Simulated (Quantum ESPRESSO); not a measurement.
Entries from a set of simulations; values are calculated unless marked as measured.

## MgS (Niningerite): modes at Γ and the response to a field

Symmetry: Fm-3m, No. 225, cubic system. Conventional cell: a = 5.128 Å, b = 5.128 Å, c = 5.128 Å, α = 90.00°, β = 90.00°, γ = 90.00°. Mg has 6 S at 2.56 Å nearest. Nearest to S lie 6 Mg at 2.56 Å. Farther neighbours and most contacts between anions are not listed.

```
method                                                                 : DFT LDA, scalar-relativistic, plane waves, GBRV ultrasoft pseudopotentials
program                                                                : Quantum ESPRESSO 7.5
settings of one run                                                    : cutoff 55 Ry, 8×8×8 k-mesh, fixed occupations, response threshold 1.00e-18, field response on, q point (0, 0, 0)
notes                                                                  : These are harmonic frequencies at zero temperature: anharmonic shifts and linewidths and thermal expansion are left out.
space group after relaxation                                           : Fm-3m
volume per atom                                                        : 16.9 Å³
gap on the k-mesh                                                      : 2.65 eV
highest optical zone-centre mode (no LO-TO term)                       : 252.6 cm⁻¹
highest mode moved by the LO-TO term                                   : 403.8 cm⁻¹
mean high-frequency dielectric constant                                : 5.65
largest Born charge in size (third of the trace)                       : 2.31 e
mean static dielectric constant                                        : 14.4
imaginary optical modes at the zone centre (no q mesh in this session) : none
```

At the LDA level the optical modes of MgS (Niningerite) at the zone centre (no LO-TO term) lie at 253 cm⁻¹. Along the directions run, the highest mode that the macroscopic field moves lies at 404 cm⁻¹.

Wall times in the study that this comes from, which may hold more runs than are used here (LDA, MgS, 2 atoms), on shared hosts:

| program | run | k-mesh | cutoff | hardware | runs | wall time |
| --- | --- | --- | --- | --- | --- | --- |
| Quantum ESPRESSO's pw.x | SCF | 6×6×6 | 55 Ry | 4 MPI ranks of Arm Neoverse V2 | 1 | 2.8 s |
| Quantum ESPRESSO's pw.x | cell relaxation | 8×8×8 | 66 Ry | 4 MPI ranks of Arm Neoverse V2 | 1 | 25 s |
| Quantum ESPRESSO's pw.x | SCF | 8×8×8 | 55 Ry | 4 MPI ranks of Arm Neoverse V2 | 5 | 4 to 5.8 s each |
| Quantum ESPRESSO's ph.x | phonons by linear response | 8×8×8 | 55 Ry | 4 MPI ranks of Arm Neoverse V2 | 5 | 49 to 77 s each |
| Quantum ESPRESSO's dynmat.x | zone-centre modes, IR and Raman | 8×8×8 | 55 Ry | 1 thread of Arm Neoverse V2 | 2 | 0.47 s each |

Each time is that of one step. Some steps read the files of earlier runs, which need not all be listed here.

[Host names and launcher messages were left out of these logs when they were recorded.]

[Logs are printed without paths, hosts, clocks, repeated set-up lines and the standing remarks that a program may print on its own settings, such as how far it seeks lower states.]

[Hosts, paths, dates, database ids (printed as entryN), source tags and the programs' standing remarks are cut or masked in the printed files.]
